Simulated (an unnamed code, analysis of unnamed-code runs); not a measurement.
# monolayer Nb3SBr7 with F_Br, part 3 of 3

Question: what does F_Br cost in monolayer Nb3SBr7, which spin state does it take, and where do its states lie against the vacuum level? Model: a cell of 44 host atoms with 1 Br taken out and 1 F put in, with vacuum above and below.

unnamed code; plane-wave PAW DFT, PBEsol; supercells relaxed in a periodic cell with vacuum, the primitive cell and the final single points with the Coulomb interaction cut along the normal.

So far. Step 6 (Energies and states on the vacuum scale): Under PBEsol at the zone centre alone, the highest filled state is spread over 13 of 44 atoms, and the lowest empty one, 0.80 eV above it, is spread over 17 of 44 atoms.

### Step 6. Energies and states on the vacuum scale (continued)

Level of this step: plane-wave PAW DFT, PBEsol, Coulomb cut-off along the normal; single point of a defect in a monolayer on the structure relaxed with PBEsol (unnamed code).

Valence electrons by atom (Löwdin), nearest atoms first, with the excess over far atoms of the same element, which can also hold differences between inequivalent host sites (the log counts sites from 0):

```csv
atom,distance from the centre (Å),electrons,excess
F5,0.63,7.369,-
Nb3,2.55,12.495,-0.182
Nb13,2.55,12.495,-0.182
Br29,3.44,6.986,-0.072
Br39,3.44,6.986,-0.072
Br19,3.46,7.149,0.090
Br8,3.46,7.149,0.090
Br7,3.49,7.000,-0.059
```

Smooth density of the highest filled band in the ca plane at fractional y = 0.500, through the centre, with atoms of F and Br within 0.45 Å of it.

Ten steps, logarithmic in the rise over the least value, from '0' (0.00 Å⁻³) to '9' (0.11 Å⁻³), each cell a mean:
```
00000000000000000000000002343210000000000000
00000000000000000000000013576521000000000000
00000000000000000000000001465420000000000000
00000000000000000000000002676310000000000000
00000000000000000000000003676420000000000000
00000000000000000001210001344310000000000000
00000000000000000011220100111100000000000000
00000000000000000001100000000000000000000000
00000000000000000000000000000001110000000000
00000000000000000000000000000001100000000000
00000000000000000000001100000000000000000000
00000000000000000000025742023310000000000000
00000000000000000000025764366531000000000000
00000000000000000000000132799730111000000000
00000000000000000000001221798544431000000000
00000000000000000000000110478865420000000000
00000000000000000001110002477754200000000000
00000000000000000001210001345431000000000000
00000000000000000001110000122100000000000000
00000000000000000000000000000000000000000000
00000000000000000000000000001210000000000000
00000000000000000000000000001210000000000000
00000000000000000000110000000000000000000000
00000000000000000000110000110000000000000000
```
Columns run along c (16.0 Å, from fractional 0.21 to 0.69 of the cell), rows up along a (14.1 Å). Atoms in or near the plane, at fractional coordinates: F at (0.47, 0.48), Br at (0.45, 0.25), Br at (0.45, 0.00), Br at (0.45, 0.75).

Smooth density of the lowest empty band in the ca plane at fractional y = 0.500, through the centre, with atoms of F and Br within 0.45 Å of it.

Ten steps, logarithmic in the rise over the least value, from '0' (0.00 × 1e-2 Å⁻³) to '9' (2.07 × 1e-2 Å⁻³), each cell a mean:
```
00000000000000012357884015787530000000000000
00000000000000011345653334898411000000000000
00000000000000001233312688664554111100000000
00000000000000001233312677553553012110000000
00000000000000011346663223776200011100000000
00000000000000001357883223665310000000000000
00000000000000001245644752343200000000000000
00000000000000000111136652010011000000000000
00000000000000000000023432112333100000000000
00000000000000000000011111123443100000000000
00000000000000000000000000123432100000000000
00000000000000000000012254034431000000000000
00000000000000000000014554245420000000000000
00000000000000000000001110365310000000000000
00000000000000000000000022254333100000000000
00000000000000000001110000114543100000000000
00000000000000000012343101210110000000000000
00000000000000000013441000111000000000000000
00000000000000000001102320010000000000000000
00000000000000000000001100000000000000000000
00000000000000000000000000000000000000000000
00000000000000000000024431000000000000000000
00000000000000000111147862133321000000000000
00000000000000001245634762466531000000000000
```
Columns run along c (16.0 Å, from fractional 0.21 to 0.69 of the cell), rows up along a (14.1 Å). Atoms in or near the plane, at fractional coordinates: F at (0.47, 0.48), Br at (0.45, 0.25), Br at (0.45, 0.00), Br at (0.45, 0.75).

Electrostatic potential energy in the ca plane at fractional y = 0.500, through the centre, with atoms of F and Br within 0.45 Å of it. With pseudopotentials it is smooth inside the atoms' cores, unlike the true potential.

Ten even steps from '0' (-44 eV) to '9' (0 eV), each cell a mean:
```
99999999999999999998300047889999999999999999
99999999999999999999876676556889999999999999
99999999999999999999999863002688899999999999
99999999999999999999998874113788899999999999
99999999999999999999854577777899999999999999
99999999999999999998300027899999999999999999
99999999999999999998300038999999999999999999
99999999999999999999864689999999999999999999
99999999999999999999999999999887899999999999
99999999999999999999999999999888899999999999
99999999999999999999999999999999999999999999
99999999999999999999997225999999999999999999
99999999999999999999995003888999999999999999
99999999999999999999999766445789999999999999
99999999999999999999999873001578899999999999
99999999999999999999998874102688899999999999
99999999999999999999732367767899999999999999
99999999999999999998200027899999999999999999
99999999999999999998400048999999999999999999
99999999999999999999876789999999999999999999
99999999999999999999999999999887899999999999
99999999999999999999999999999888899999999999
99999999999999999998743479999999999999999999
99999999999999999997200028999999999999999999
```
Columns run along c (16.0 Å, from fractional 0.21 to 0.69 of the cell; values clipped at the 3rd and 97th percentile), rows up along a (14.1 Å). Atoms in or near the plane, at fractional coordinates: F at (0.47, 0.48), Br at (0.45, 0.25), Br at (0.45, 0.00), Br at (0.45, 0.75).

Formation energy from total energies, with Br (solid Br2 (Cmce)) and F (F2 molecule) as references:

| total moment (μB) | formation energy (eV) |
| --- | --- |
| 0 | -2.32 |

### Step 7. What came out

```
valence top of the perfect sheet below vacuum                               : 5.42 eV
gap of the perfect sheet (PBEsol)                                           : 0.83 eV
largest displacement, common shift taken out                                : 0.63 Å
atoms nearest to the centre                                                 : F 0.63, Nb 2.55, Nb 2.55, Br 3.44, Br 3.44, Br 3.46, Br 3.46, Br 3.49, Br 3.49 Å
formation energy, elements as references (PBEsol)                           : -2.32 eV
moment of the lowest state among those obtained                             : 0 μB
levels over 0.1 eV inside the gap, on about a quarter of the atoms or fewer : 0
```

In words: Under PBEsol the neutral defect costs -2.32 eV against the perfect sheet and the elements' reference phases, so it is downhill from them, without spin polarisation, the only state obtained. At the first k-point no level inside the gap and clear of its edges is confined to about a quarter of the atoms or fewer. What this leaves open: the images lie 14.1 Å apart in the plane; semilocal functionals make the gap too small and spread bound carriers; Kohn–Sham levels are not transition levels, and excitons, strong in sheets, are left out; the binding of the gas molecule that sets a chemical potential is uncorrected; a free-standing sheet, no substrate.

Measured cost of this study's runs, whether or not they are used above (unnamed code, cutoff 420 eV):

| run | level | formula | atoms | charge | k-mesh | hardware | runs | wall time |
| --- | --- | --- | --- | --- | --- | --- | --- | --- |
| cell relaxation | PBEsol | Br | 4 | 0 | 7×7×3 | 1 thread of Arm Neoverse V2, overloaded host | 1 | 74 s |
| relaxation of atoms | PBEsol | F | 2 | 0 | 1×1×1 | 1 thread of Arm Neoverse V2, shared host | 1 | 45 s |
| cell relaxation | PBEsol | Nb3SBr7 | 11 | 0 | 6×6×1 | 4 threads of Arm Neoverse V1, shared host | 1 | 95 s |
| SCF | PBEsol | Nb3SBr7 | 44 | 0 | 1×1×1 | 4 threads of Arm Neoverse V1, shared host | 1 | 13 s |
| relaxation of atoms | PBEsol | Nb3SBr7 | 44 | 0 | 1×1×1 | 4 threads of Arm Neoverse V1, shared host | 1 | 79 s |
| SCF and bands | PBEsol | Nb3SBr7 | 11 | 0 | 2×2×1 to 4×4×1 | 4 threads of Arm Neoverse V1, shared host | 5 | 25 s to 2 min each |
| relaxation of atoms | PBEsol | Nb12S4Br27F | 44 | 0 | 1×1×1 to 2×2×1 | 4 threads of Arm Neoverse V1, shared host | 3 | 1.8 to 4.1 min each |
| relaxation of atoms | PBEsol, spin-polarised | Nb12S4Br27F | 44 | -1 to +1 | 1×1×1 to 2×2×1 | 4 threads of Arm Neoverse V1, shared host | 6 | 6.8 to 19 min each |
| SCF and DOS | PBEsol | Nb12S4Br27F | 44 | 0 | 1×1×1 | 4 threads of Arm Neoverse V1, shared host | 1 | 83 s |
| SCF | PBEsol, spin-polarised | Nb12S4Br27F | 44 | +1 | 1×1×1 | 4 threads of Arm Neoverse V1, shared host | 1 | 3.5 min |
| relaxation of atoms | PBEsol | Nb3SBr6F | 11 | 0 | 3×3×1 | 4 threads of Arm Neoverse V1, shared host | 2 | 17 to 27 s each |
| relaxation of atoms | PBEsol, spin-polarised | Nb3SBr6F | 11 | -1 to +1 | 3×3×1 | 4 threads of Arm Neoverse V1, shared host | 4 | 54 s to 2 min each |
| cell relaxation | PBEsol | Nb | 1 | 0 | 16×16×16 | 1 thread of Arm Neoverse V2, overloaded host | 1 | 13 s |
| cell relaxation | PBEsol | S | 24 | 0 | 6×3×2 | 1 thread of Arm Neoverse V2, shared host | 1 | 11 min |

[Logs are printed without paths, hosts, clocks, repeated set-up lines and the standing remarks that a program may print on its own settings, such as how far it seeks lower states.]

[Hosts, paths, dates, database ids (printed as entryN), source tags and the programs' standing remarks are cut or masked in the printed files.]

[Maps of the electrostatic potential energy from the unnamed code leave out the sawtooth potential of an applied field or a dipole correction, so their vacuum need not be flat.]
